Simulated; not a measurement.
# H_i (bond centre, by P) in GaP (F-43m), charge +1, part 2 of 2

Wanted: the geometry of H_i (bond centre, by P) at charge +1 in GaP (F-43m), and the states that it brings. We take a cell of 54 host atoms with 1 H put in.

Plane-wave PAW DFT, r2SCAN and HSE06; relaxation and single points of a defect supercell at fixed charge in a uniform background.

So far: The starting structure; Relaxation, r2SCAN.

## (3) Levels and charges at this geometry

Level of this step: plane-wave PAW DFT, r2SCAN; single point of a supercell at fixed charge in a uniform background; PAW set soft_1.

This run also reports how far each state near the gap is spread.

File qp1.semi/input.yaml:

```yaml
crystal:
  checkpoint: "../qp1.relax.run"
  host: checkpoint
total_charge: 1
basis:
  ecutwfc: 500
  xc_grid: 2
hamiltonian:
  xc: r2scan
  pseudopotentials: { kind: paw, paw: { folder: soft_1 } }
kpoints:
  mp_grid: { grid: [2, 2, 2], shift: [0.5, 0.5, 0.5] }
scf:
  occupations: { method: fixed }
  max_iter: 60
output:
  forces: true
  charged_corrections:
    epsilon: 10.68
    static_epsilon: 12.72
    defect_position: [0.625, 0.625, 0.291667]
  eigenvalues: true
  eigenstates: { localisation: true }
checkpoint:
  read: "../qp1.relax.run"
  write: "../qp1.semi.run"
  compress: false
  write_wavefunctions: false
  write_every: 100000
```

Run with:

```console
$ dft run input.yaml --threads 32 --pin off --max-ram 84787MiB --backend cuda --events-out ev --progress --plain --runs-dir out --max-vram 78GiB
```

Numbers of over 12 decimals in the logs are rounded to 6 here.

The log of the run:

```text
[...]
crystal.checkpoint: the structure is that of <dir>, a `relax` run, at its step 8: its result, under r2scan at a charge of 1 e; 55 atoms read, 0 with a starting moment; crystal.structure_sha256 for this input is
[...]
device memory: the entry about to start is reckoned to put 14.6 GiB on a device that reports 135.9 GiB free (of which the cap on the GPU budget leaves the run 78.0 GiB)
GPU FFT provider: cuFFT
GPU libraries: cuBLAS 13.8.1, cuFFT 12.4.0, cuSOLVER 12.3.2
GPU matrix products: emulated (plane waves: as basis.precision tells), large ones in fixed point in workspaces of 1.00 GiB
Crystal: 55 atoms, lattice volume = 1093.658 Å³
Basis set: ecut = 500 eV, 27725 PW (Γ), exchange–correlation on 180×180×180 points (8 copies of the dense FFT grid, shifted against one another)
Bands: 298, of which v1, the nominal top of the filled ones, is band 243 counted from 1 (242 counted from 0)
Symmetry: 1 space group operations
[...]
k-points: 4 of 8 (time reversal used)
[...]
GPU buffer pool allocated for 729000 grid points (all kernels)
GPU transforms: local potential and band sums: pruned to the plane-wave sphere, on 90×90×90
[...]
SCF iter   1: F=—  HF=-122885.507444 eV  |Δ(HF+E_count)|=         —  Δρ=1.29e-6  dr2=2.32e-8  dr2_τ=2.35e-10  Hψ=2941
[...]
SCF iter   2: F=-122885.507444 eV  HF=-122885.507444 eV  |Δ(HF+E_count)|=   7.13e-9  Δρ=8.61e-7  dr2=1.08e-8  dr2_τ=1.05e-10  Hψ=2288
SCF 1 converged in 2 iterations: F = -122885.507444 eV  dr2 = 1.08e-8
[...]
SCF converged after 2 iterations
Free energy (F): -122885.507444 eV
[...]
Internal energy: -122885.507444 eV  (E = F + TS)
E sigma→0 (E₀):  -122885.507444 eV
Fermi energy:    6.752990 eV
[...]
--- Forces (eV/Å), atoms counted from 1 ---
  atom   1  Ga    -0.00005460    -0.00080779    -0.00152774
  atom   2  P      0.00036495    -0.00013348     0.00039101
  [... 4 atoms left out ...]
  [... 49 more lines of this table ...]
  max |Σ_I F_I| component: 3.26e-4 eV/Å
--- Charged-cell corrections in eV (Makov–Payne, q = +1.000 e, ε = 10.680 of the electrons, 12.720 with the ions) ---
[...]
E_corr1          = +0.188986  (monopole, q²α_M/2εL)
  F Makov-Payne    = n/a  (the rows are of the electrons' constant alone; dft place-levels tells what screens the charge)
[...]
--- Band table (eV) ---
[...]
```

The job ended after 3.2 s (1 × NVIDIA GB200 with 32 threads of Arm Neoverse V2, shared host; peak memory 2 GiB; 28 s of CPU time).

From eigenstates.tsv, first k-point; energies on the run's zero. The participation number counts the atoms that a state is spread over, of 55; bands count from 0.

| spin | band | energy (eV) | occupation | participation | largest share on | share |
| --- | --- | --- | --- | --- | --- | --- |
| both | 237 | 5.946 | 2.00 | 39.8 | P10 | 0.04 |
| both | 238 | 5.986 | 2.00 | 42.9 | P6 | 0.04 |
| both | 239 | 6.183 | 2.00 | 44.9 | P16 | 0.03 |
| both | 240 | 6.183 | 2.00 | 44.9 | P40 | 0.03 |
| both | 241 | 6.753 | 2.00 | 42.3 | P18 | 0.03 |
| both | 242 | 6.753 | 2.00 | 42.3 | P46 | 0.03 |
| both | 243 | 8.511 | 0.00 | 17.6 | Ga51 | 0.16 |
| both | 244 | 8.828 | 0.00 | 22.5 | Ga51 | 0.13 |
| both | 245 | 9.061 | 0.00 | 51.5 | Ga31 | 0.03 |
| both | 246 | 9.062 | 0.00 | 52.2 | Ga27 | 0.03 |
| both | 247 | 9.063 | 0.00 | 53.3 | Ga43 | 0.03 |

Under r2SCAN at the first k-point of a 2×2×2 shifted mesh, the highest filled state is spread over 42 of 55 atoms, and the lowest empty one, 1.76 eV above it, is spread over 18 of 55 atoms.

## (4) Single point, HSE06

Exact exchange opens the gap and lessens the self-interaction that spreads bound carriers; this run is a single point, since a relaxation would cost many times more. This run also reports how far each state near the gap is spread.

qp1.hybm/input.yaml, as its differences from qp1.semi/input.yaml of step 3:

```diff
@@ -5,6 +5,6 @@
 basis:
-  ecutwfc: 500
+  ecutwfc: 420
   xc_grid: 2
 hamiltonian:
-  xc: r2scan
+  xc: hse06
   pseudopotentials: { kind: paw, paw: { folder: soft_1 } }
@@ -24,4 +24,3 @@
 checkpoint:
-  read: "../qp1.relax.run"
-  write: "../qp1.semi.run"
+  write: "../qp1.hybm.run"
   compress: false
```

The log of the run:

```text
[...]
davidson cushion auto → on  (no smearing: the cushion is to keep the highest requested band from converging to the state above it; pin scf.eigensolver.cushion to override)
[...]
Crystal: 55 atoms, lattice volume = 1093.658 Å³
Basis set: ecut = 420 eV, 21331 PW (Γ), exchange–correlation on 160×160×160 points (8 copies of the dense FFT grid, shifted against one another)
Bands: 298, of which v1, the nominal top of the filled ones, is band 243 counted from 1 (242 counted from 0)
Symmetry: 1 space group operations
[...]
k-points: 4 of 8 (time reversal used)
[...]
SCF iter   1: F=—  HF=-122593.460194 eV  |Δ(HF+E_count)|=         —  Δρ=4.85e-2  dr2=1.94e1  Hψ=3733
[...]
SCF iter   2: F=—  HF=-122590.632459 eV  |Δ(HF+E_count)|=    2.83e0  Δρ=2.34e-2  dr2=3.89e0  Hψ=3634
[...]
SCF 3 converged in 7 iterations: F = -122618.799707 eV  dr2 = 3.01e-8
[...]
hybrid outer 2: dexx = +2.642e-5 eV, tail = 6.62e-7 eV, Δε = 2.49e-3 eV (about 7.55e-5 eV left of the loop's levels), ΔF = 4.81e-3 eV/Å (tail 8.59e-4)
hybrid SCF converged: 2 outer / 15 inner (+8 warm-up), last move |dexx| = 2.64e-5 eV, tail = 6.62e-7 eV
Stability not checked: this state was not tested for a lower state beside it, because the functional holds exact exchange (a hybrid, or Hartree-Fock), whose exchange loop this test does not read (fock_operator; see scf.lower_state_search)
Free energy (F): -122618.799701 eV
[...]
Internal energy: -122618.799701 eV  (E = F + TS)
E sigma→0 (E₀):  -122618.799701 eV
Fermi energy:    6.500323 eV
[...]
--- Forces (eV/Å), atoms counted from 1 ---
  atom   1  Ga     0.00109261     0.00032908    -0.00004137
  atom   2  P     -0.00036415    -0.00078281    -0.00090534
  [... 4 atoms left out ...]
  [... 49 more lines of this table ...]
  max |Σ_I F_I| component: 1.88e-4 eV/Å
[...]
E_corr1          = +0.188986  (monopole, q²α_M/2εL)
[...]
--- Band table (eV) ---
[...]
```

It took 17 s on 1 × NVIDIA GB200 with 32 threads; peak memory 4.2 GiB.

Under HSE06 at a 2×2×2 shifted mesh the largest force component on this structure is 0.09 eV/Å.

Under HSE06 at the first k-point of a 2×2×2 shifted mesh, the highest filled state is spread over 42 of 55 atoms, and the lowest empty one, 2.22 eV above it, is spread over 19 of 55 atoms.

From the caveats of place-levels on the HSE06 run of this state at a 2×2×2 shifted mesh, each cut to its opening words:

- charge +1: how wide its charge is, is not read beside other atoms or cores, and a band state would take no correction

## (5) Results

```
charge                                                                 : +1
total moment                                                           : none, the run has no spin polarisation
energy gained in the first finished relaxation of this state as set up : 6.18 eV, from the start as set up
largest displacement from the places given at the start (r2SCAN)       : 0.56 Å
neighbours of H55 (r2SCAN)                                             : P 1.42, Ga 1.85, Ga 2.99, Ga 3.00, Ga 3.01, P 3.09, P 3.11, P 3.12 Å
correction by place-levels, image charge and alignment (HSE06)         : 0.18 eV
highest filled state at the first k-point (r2SCAN, 2×2×2 shifted mesh) : spread over 42 of 55 atoms
lowest empty state at the first k-point (r2SCAN, 2×2×2 shifted mesh)   : 1.76 eV above it, spread over 18 of 55 atoms
highest filled state at the first k-point (HSE06, 2×2×2 shifted mesh)  : spread over 42 of 55 atoms
lowest empty state at the first k-point (HSE06, 2×2×2 shifted mesh)    : 2.22 eV above it, spread over 19 of 55 atoms
```

In words: At charge +1 the cell relaxes by 6.18 eV from its start (a figure that depends in part on that start) in its first finished relaxation; after the last one (r2SCAN) atoms stand up to 0.56 Å from the places given at the start; at the first k-point (r2SCAN, 2×2×2 shifted mesh) the highest filled state is spread over 42 of 55 atoms and the lowest empty one lies 1.76 eV above it. place-levels (HSE06) holds charge +1 at 0 μB, and puts (+1/0) at 1.86 eV above the valence top, with a gap of 2.29 eV. The energy fell by 6.179 eV from the randomly displaced start; against the sites as typed, Ga51 ends farthest off, by 0.56 Å, once the mean shift is taken out. Limits (r2SCAN results): r2SCAN makes the gap too small and tends to spread out bound carriers.

[Logs are printed without paths, hosts, clocks, repeated set-up lines and the standing remarks that a program may print on its own settings, such as how far it seeks lower states.]

[Hosts, paths, dates, database ids (printed as entryN), source tags and the programs' standing remarks are cut or masked in the printed files.]

[A defect's name tells the site on which it was built; relaxed atoms can leave that site.]

[For some hosts the program warned that the k-mesh of the response run may be too coarse for force constants and the static dielectric constant; such warnings are not shown here.]
